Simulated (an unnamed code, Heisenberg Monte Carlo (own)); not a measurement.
## EuH2: checking a spin model with pencil and paper

Task: from a short table of exchange couplings for EuH2, derive the molecular field and what follows from it.

Calculated with the unnamed code; PBEsol with U = 6 eV on Eu f; plane-wave spin-polarised DFT, collinear, default PAW files, exchange couplings from one run's states.

In doubt: couplings from runs with rigid moments are approximate, which bears on exchange couplings and what follows from them.

## 1. The structure

Symmetry: P6_3/mmc, No. 194, hexagonal system. The conventional cell has a = 4.001 Å, b = 4.001 Å, c = 5.483 Å, α = 90.00°, β = 90.00°, γ = 120.00°. Nearest to Eu lie 11 H at 2.31 to 2.74 Å. H has 5 Eu at 2.31 to 2.74 Å and 6 H at 2.69 Å nearest. Nearest to H lie 8 H at 2.69 to 2.74 Å and 6 Eu at 2.69 Å. Farther neighbours are not listed.

Coordinates:

```cif
data_structure
_symmetry_space_group_name_H-M 'P 1'
_symmetry_Int_Tables_number 1
_cell_length_a 4.0006
_cell_length_b 4.0006
_cell_length_c 5.4827
_cell_angle_alpha 90.000
_cell_angle_beta 90.000
_cell_angle_gamma 120.000
_cell_volume 75.99
loop_
_atom_site_label
_atom_site_type_symbol
_atom_site_fract_x
_atom_site_fract_y
_atom_site_fract_z
_atom_site_occupancy
Eu1 Eu 0.33333 0.66667 0.25000 1
Eu2 Eu 0.66667 0.33333 0.75000 1
H3 H 0.66667 0.33333 0.25000 1
H4 H 0.33333 0.66667 0.75000 1
H5 H 0.00000 0.00000 0.00000 1
H6 H 0.00000 0.00000 0.50000 1
```

## 2. What the run gave

Input file input.yaml:

```yaml
crystal:
  lattice:
    - [4.0006060702, 0.0, 0.0]
    - [-2.0003030351, 3.4646264873, 0.0]
    - [0.0, 0.0, 5.48267556]
  atoms:
    - { symbol: Eu, position: [0.33333333, 0.66666667, 0.25], spin: 6.6 }
    - { symbol: Eu, position: [0.66666667, 0.33333333, 0.75], spin: 6.6 }
    - { symbol: H, position: [0.66666667, 0.33333333, 0.25] }
    - { symbol: H, position: [0.33333333, 0.66666667, 0.75] }
    - { symbol: H, position: [0.0, 0.0, 0.0] }
    - { symbol: H, position: [0.0, 0.0, 0.5] }
magnetization:
  spin_polarized: true
kpoints:
  mp_grid: { grid: [12, 12, 8] }
  band_path:
    path:
      - [0.0, 0.0, 0.0]
      - [0.5, 0.0, 0.0]
      - [0.3333333333, 0.3333333333, 0.0]
      - [0.0, 0.0, 0.0]
      - [0.0, 0.0, 0.5]
      - [0.5, 0.0, 0.5]
      - [0.3333333333, 0.3333333333, 0.5]
    npoints: 11
hamiltonian:
  xc: pbesol
  hubbard:
    sites: [{ species: Eu, l: f, u_eff: 6.0 }]
    projectors: ortho-atomic
scf:
  occupations: { method: fermi_dirac, width: 0.1 }
  lower_state_search: "off"
output:
  write_bands: true
  eigenstates:
    nscf_kmesh: { grid: [14, 14, 8] }
    top_band: c57
    exchange_couplings: { magnetic: [{ species: Eu }] }
checkpoint:
  read: ground.run
```

Command:

```
$ dft run input.yaml --threads 4 --pin off --max-ram 8192MiB --backend cpu --events-out ev --progress --plain --runs-dir out
```

Numbers of over 12 decimals in the logs are rounded to 6 here.

Log:

```text
[...]
k-point 0 ↑: bands = [... 15 lower, 8.4834, 8.4834, 8.5464, 8.5464, 8.5706, 8.5706, 8.6202, 8.6941, ... 9 higher]
  k-point 1 ↑: bands = [... 15 lower, 8.5031, 8.5031, 8.5232, 8.5232, 8.6006, 8.6166, 8.6166, 8.6951, ... 9 higher]
  k-point 2 ↑: bands = [... 15 lower, 8.4603, 8.4603, 8.5739, 8.5739, 8.5739, 8.6614, 8.6614, 8.6977, ... 9 higher]
  k-point 94 ↓: bands = [... 15 lower, 14.6703, 15.2758, 15.2758, 18.0781, 18.0781, 18.6051, 18.6051, 18.9799, ... 9 higher]
Occupation matrices written to <dir>
[key lines of the parts left out:]
SCF converged after 2 iterations
Magnetization: 13.9998 μB (25.9999 up, 12.0001 down)
Free energy (F): -17394.258275 eV
Fermi energy:    10.419858 eV
```

The job ended after 17 min (4 threads of Arm Neoverse V1, shared host; peak memory 2.7 GiB; 68 min of CPU time).

This run about the ferromagnetic state, at constrained moments, gave the couplings below. The convention is E = −Σ J_ij e_i·e_j over ordered pairs of unit vectors, so every pair counts twice and J > 0 favours parallel moments. The Eu atoms that carry the moments see the same couplings, so one of them stands for all; s is +1 for neighbours whose moment is parallel in this state and −1 for opposed ones.

```
distance (Å)  neighbours z   s  J (meV)
        3.58             6  +1     1.76
        4.00             6  +1     0.13
        5.37             6  +1   0.0322
        5.48             2  +1    0.373
        6.70            12  +1   0.0425
        6.79            12  +1  -0.0426
        6.93             6  +1    0.036
        8.00             6  +1    0.016
        8.54             6  +1  0.00222
        8.77            12  +1   0.0122
        8.84            12  +1  0.00873
```

Shells beyond 8.84 Å are left out: from this cut on the running sum stays, over the next shells, within 2.5 % of the sum out to 11.9 Å, so closeness to the program's value is partly built in; the exercise shows the formula.

## 3. Mean-field temperature

In mean field each spin sees h = 2 J₀ m along its own direction, with J₀ = Σ z s J (the 2 comes from counting each pair twice). For classical unit spins m = coth x − 1/x with x = h/k_BT, which is x/3 for small x, so order sets in at k_BT = 2 J₀/3.

| distance (Å) | z × s × J | term (meV) | running J₀ (meV) | 2 J₀/3k_B (K) |
| --- | --- | --- | --- | --- |
| 3.58 | 6 × (+1) × (1.76) | 10.6 | 10.6 | 81.7 |
| 4.00 | 6 × (+1) × (0.13) | 0.78 | 11.3 | 87.7 |
| 5.37 | 6 × (+1) × (0.0322) | 0.193 | 11.5 | 89.2 |
| 5.48 | 2 × (+1) × (0.373) | 0.746 | 12.3 | 95.0 |
| 6.70 | 12 × (+1) × (0.0425) | 0.51 | 12.8 | 98.9 |
| 6.79 | 12 × (+1) × (-0.0426) | -0.511 | 12.3 | 95.0 |
| 6.93 | 6 × (+1) × (0.036) | 0.216 | 12.5 | 96.7 |
| 8.00 | 6 × (+1) × (0.016) | 0.096 | 12.6 | 97.4 |
| 8.54 | 6 × (+1) × (0.00222) | 0.0133 | 12.6 | 97.5 |
| 8.77 | 12 × (+1) × (0.0122) | 0.146 | 12.7 | 98.6 |
| 8.84 | 12 × (+1) × (0.00873) | 0.105 | 12.9 | 99.5 |

With k_B = 0.08617 meV/K: T = 2 × 12.85 / (3 × 0.08617) = 99.5 K. The program, summing all shells, gives 104 K.

## 4. A check against total energies

The energy of a collinear order is −Σ z s J a spin, with the signs s of that order. Summed by program over every pair out to 11.9 Å, against the free energies of self-consistent runs at a smearing of 0.1 eV (meV a magnetic atom, above «ferro ++»; q in fractions of the reciprocal vectors of the smallest cell):

| typed order | from the couplings | self-consistent | largest moment (μB) |
| --- | --- | --- | --- |
| antiferro q=(0,1/2,0) +−+− | 9.01 | 9.32 | 6.63 |
| antiferro q=(0,0,1/2) +−+− | 12.4 | 12.5 | 6.62 |
| antiferro q=(0,1/2,1/2) +−+− | 14.3 | 14.6 | 6.63 |
| antiferro q=(0,1/2,0) +−−+ | 16.1 | 16.2 | 6.63 |
| antiferro +− | 23.3 | 23.4 | 6.62 |

## 5. Outcome

```
J₀ from the table                     : 12.9 meV
mean-field temperature by hand        : 99.5 K
mean-field temperature of the program : 104 K
```

The table gives J₀ = 12.9 meV and a mean-field temperature of 99.5 K, 4.2 % from the program's value. Summed by distance, the neighbours at 3.58 Å support the order most, with 10.6 meV. The couplings miss the energies of the other orders by up to 3 %; leaving out the last 1 Å of pairs moves the sums by up to 0.0598 meV. Fluctuations lower the estimate: 81.1 K by Tyablikov, 75.5 K by Monte Carlo (own code), smoothed heat-capacity peak and 83.0 K by its susceptibility peak, against 104 K in mean field.

Caveats: In sibling runs with other settings (the kind of rotation and the Hubbard U; 1 of 3 at rigid moments) the mean-field temperature, where this order stays the lowest by its couplings, runs from 79.4 to 257 K. This exercise is set only for crystals whose listed pairs give the program's mean-field value within 4 %, so that agreement is no test of the method. Temperatures are for classical spins of fixed length. Couplings of f moments are uncertain: rigid ones can be several times the constrained ones, and both can miss. Leaving out the upper third of the empty bands moves the rigid couplings of this run by 19 % of the largest, so the sums are far from converged. The cell is a computed entry of a database, at its computed volume; whether it is the phase that this substance takes at low temperature was not checked, so the results belong to this structure alone. The program's own search for lower states was off in the run that this rests on. The 4f shell is half filled, so it carries no orbital moment to first order.

[Logs and program files are shortened in this print: banners, set-up blocks, solver, clock and traceback lines can be left out without a mark of their own.]

[Logs are printed without paths, hosts, clocks, repeated set-up lines and the standing remarks that a program may print on its own settings, such as how far it seeks lower states.]

[Hosts, paths, dates, database ids (printed as entryN), source tags and the programs' standing remarks are cut or masked in the printed files.]

[Where a cell is said to come from a database of computed structures, the database is the Materials Project.]
